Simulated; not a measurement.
# Screening in BiOBr (P4/nmm), part 2 of 2

Wanted: ε∞ of BiOBr (P4/nmm) from perturbation theory, a sum over states and the RPA step of G0W0, with cost.

Linear response on LDA, plane waves, PAW. Known limits of the many-body steps: not at the basis limit; no spin-orbit coupling; coarse k mesh.

So far. Step 2 (Response to a homogeneous field): One over ε∞ averages 0.15, under the quarter of exact exchange in PBE0, which by this rule of thumb may open the gap too far. Step 3 (Independent-particle spectrum): The sum gives ε∞ = 8.15 and 6.78 without local fields.

The database entry behind the starting cell differs from later determinations by our own check (0.1 to 0.3 % short, probably kX units), so it need not match the best structure at ambient conditions.

## 3. Independent-particle spectrum (continued)

Level of this step: independent-particle optics on LDA, plane waves, PAW.

The ε₂ has structure finer than the step of the table below, so its rows give means over 0.5 eV, whole bins alone (the curve runs from 0 to 25 eV). Peaks (eV: height): xx=yy 4.80: 17.8; zz 4.60: 11.1, 5.80: 9.96, 9.80: 6.42.

Independent particles, no local fields, Gaussian width 0.2 eV. Table of ε₂ by photon energy; means over each step:

```csv
photon energy (eV),xx=yy,zz
1.5,0,0
2.0,0.00243,0.0104
2.5,0.155,0.351
3.0,2.03,1.41
3.5,7.35,4.28
4.0,11.6,7.40
4.5,16.4,10.6
5.0,15.9,9.88
5.5,11.5,8.64
6.0,9.15,8.14
6.5,5.76,4.89
7.0,4.03,3.73
7.5,2.95,3.04
8.0,2.42,2.68
8.5,2.22,2.98
9.0,2.66,4.08
9.5,3.64,6.08
10.0,3.56,6.08
10.5,2.37,4.64
11.0,2.36,3.11
11.5,2.06,2.78
12.0,2.24,2.58
12.5,2.10,2.39
13.0,1.99,2.05
13.5,1.92,1.91
14.0,1.89,1.35
14.5,1.85,1.18
15.0,1.63,1.16
15.5,1.47,1.08
16.0,1.26,1.03
16.5,1.00,0.912
17.0,0.791,0.833
17.5,0.794,0.703
18.0,0.825,0.653
18.5,0.738,0.612
19.0,0.618,0.514
19.5,0.531,0.435
20.0,0.465,0.430
20.5,0.388,0.418
21.0,0.335,0.376
21.5,0.324,0.375
22.0,0.296,0.357
22.5,0.276,0.374
23.0,0.238,0.369
23.5,0.216,0.346
24.0,0.206,0.330
24.5,0.213,0.407
```

Independent particles, no local fields, Gaussian width 0.2 eV. The loss function by photon energy; read off at these points:

```csv
photon energy (eV),xx=yy,zz
2.0,5.4e-6,3.7e-5
3.0,0.00803,0.0121
4.0,0.0367,0.0433
5.0,0.0616,0.0897
6.0,0.0940,0.117
7.0,0.177,0.263
8.0,0.382,0.287
8.6,0.465,0.250
9.0,0.340,0.125
10.0,0.261,0.163
11.0,0.400,0.280
12.0,0.441,0.355
13.0,0.492,0.432
14.0,0.534,0.529
15.0,0.583,0.787
16.0,0.701,0.918
17.0,1.18,1.15
18.0,1.18,1.54
19.0,1.59,1.92
19.4,1.85,2.01
20.0,2.12,1.59
20.6,2.34,1.49
21.0,2.08,1.32
22.0,1.43,0.975
23.0,0.913,0.817
24.0,0.504,0.527
25.0,0.383,0.522
```

## 4. RPA screening from the G0W0 run

Now the one-shot GW correction: screening in the RPA, then the self-energy of the levels asked for.

This step: G0W0 on LDA, plane waves, PAW.

Input file input.yaml:

```yaml
crystal:
  lattice:
    - [3.916, 0.0, 0.0]
    - [0.0, 3.916, 0.0]
    - [0.0, 0.0, 8.077]
  atoms:
    - { symbol: Bi, position: [0.0, 0.5, 0.154] }
    - { symbol: Bi, position: [0.5, 0.0, 0.846] }
    - { symbol: Br, position: [0.0, 0.5, 0.653] }
    - { symbol: Br, position: [0.5, 0.0, 0.347] }
    - { symbol: O, position: [0.0, 0.0, 0.0] }
    - { symbol: O, position: [0.5, 0.5, 0.0] }
kpoints:
  mp_grid: { grid: [4, 4, 2] }
hamiltonian:
  xc: lda
scf:
  occupations: { method: fixed }
gw:
  n_empty_bands: 1111
  ecut_chi: 250.0
  qp_bands: [v2, c2]
  qp_kpoints: band_edges
  screening: { model: contour_deformation }
```

The run is started by

```bash
$ dft run input.yaml --threads 3 --pin off --max-ram 64512MiB --backend cuda --events-out ev --progress --plain --runs-dir out --devices 1 --max-vram 24GiB  # rebuilt from the run's record
```

Numbers of over 12 decimals in the logs are rounded to 6 here.

The program printed:

```text
GPUs: using 1 of 1 available (devices: 1).
[...]
GPU FFT provider: cuFFT
GPU libraries: cuBLAS 13.8.2, cuFFT 12.4.0, cuSOLVER 12.3.4
Crystal: 6 atoms, lattice volume = 123.861 Å³
Basis set: ecut = 420 eV, 2419 PW (Γ)
Bands: 34, of which v1, the nominal top of the filled ones, is band 28 counted from 1 (27 counted from 0)
Symmetry: 16 space group operations
[...]
k-points: 12 of 32
[...]
1    30      9.6153    -9.4705    -3.9999   -13.9999  0.8087    10.1478    10.1449  root
[...]
10    27      6.4978   -19.8763     2.5936   -16.4133  0.7429     5.6116     5.6284  root
    10    28      6.4978   -19.8763     2.5936   -16.4133  0.7429     5.6116     5.6284  root
    10    29     10.5245   -10.4290    -3.8622   -14.7464  0.7990    10.9818    10.9796  root
    10    30     10.5245   -10.4290    -3.8622   -14.7464  0.7990    10.9818    10.9796  root
[key lines of the parts left out:]
SCF converged after 7 iterations
Free energy (F): -30671.888215 eV
Fermi energy:    7.174507 eV
```

Run time: 57 s. Hardware: 1 × NVIDIA H100 80GB HBM3 (shared by 3 runs) with 3 threads of AMD EPYC 7R13 (Zen 3), shared host; peak memory 3.9 GiB.

Numbers from this step:

```yaml
bands_summed: 1139
rpa_eps_infinity_on_this_mesh_eigenvalues: 5.565, 7.516, 7.516
plane_waves_in_the_screening_matrix: 1109
g0w0_gap_on_the_mesh: 3.285 eV
k_of_the_valence_top: 0, -0.5, -0.5
k_of_the_conduction_bottom: 0, 0, -0.5
starting_gap_on_the_mesh: 2.159 eV
least_direct_g0w0_gap_on_the_computed_points: 3.487 eV
```

The gap on the mesh goes from 2.16 eV to 3.29 eV, a correction of +1.13 eV. Between the two edge states, bare exchange in place of the xc potential would open the gap by 7.02 eV, and correlation takes back 5.89 eV.

Mean over the mesh in bins of 0.25 1/Å. Static inverse dielectric function, diagonal against length of q+G:

length of q+G (Å⁻¹), static inverse dielectric function, diagonal and a bar from the least value:
```
     0.51      0.215 
     0.73      0.271 ##
     1.24      0.419 ########
     1.48      0.487 ###########
     2.03      0.626 ################
     2.26      0.676 ##################
     2.77      0.765 #####################
     3.01      0.798 ######################
     3.25      0.827 ########################
     3.75      0.874 #########################
     4.01      0.894 ##########################
     4.50      0.924 ###########################
     4.75      0.935 ############################
     5.26      0.953 ############################
     5.51      0.960 #############################
     5.75      0.965 #############################
     6.25      0.975 #############################
     6.50      0.978 #############################
     7.00      0.984 ##############################
     7.26      0.987 ##############################
     7.75      0.991 ##############################
     7.99      0.992 ##############################
```

## 5. The values together

Times are wall times on 1 × NVIDIA H100 80GB HBM3 (shared by 3 runs) with 3 threads of AMD EPYC 7R13 (Zen 3), shared host, good to a factor of about two.

```csv
method,mesh,"ε∞, low",middle,high,mean,time
perturbation theory (local fields and xc kernel),6×6×4 (response on 256 points),5.67,7.60,7.60,6.95,27 s
sum over states (no local fields),6×6×4,6.78,8.15,8.15,7.69,15 s
"RPA with local fields, on the GW mesh",4×4×2,5.56,7.52,7.52,6.87,57 s
```

## 6. Summary of results

```json
{
  "perturbation theory (local fields and xc kernel)": "5.67, 7.60, 7.60",
  "sum over states (no local fields)": "6.78, 8.15, 8.15",
  "RPA with local fields, on the GW mesh": "5.56, 7.52, 7.52"
}
```

**Reading.** Mean Born effective charge: Bi1 4.93, Br3 -1.82, O5 -3.11 e. The ε₂ (xx=yy) has its highest peak at 4.8 eV. The loss function (xx=yy) has its highest peak at 20.6 eV. The sum without local fields gives 7.69 in the mean against 6.95 by perturbation theory; local fields lower ε∞ and the xc kernel gives part of it back, though the sum also carries the error of its own mesh. The RPA values on the 4×4×2 mesh average 0.99 times those of perturbation theory (means 6.87 and 6.95, which can hide unlike anisotropies). Without the xc kernel RPA should lie a little lower, and the mean does, by little. Ions are clamped, so the lattice part of the static constant is not in these numbers.

[Paths, hosts, dates, memory and timing lines, banners, echoed tables and standing remarks are left out of the program output.]

[Logs are printed without paths, hosts, clocks, repeated set-up lines and the standing remarks that a program may print on its own settings, such as how far it seeks lower states.]

[Runs of the session that timed out or met a known fault of the program may be left out.]

[Cells called generated may have been cut or substituted from an entry of the Crystallography Open Database or the Materials Project.]

[Hosts, paths, dates, database ids (printed as entryN), source tags and the programs' standing remarks are cut or masked in the printed files.]
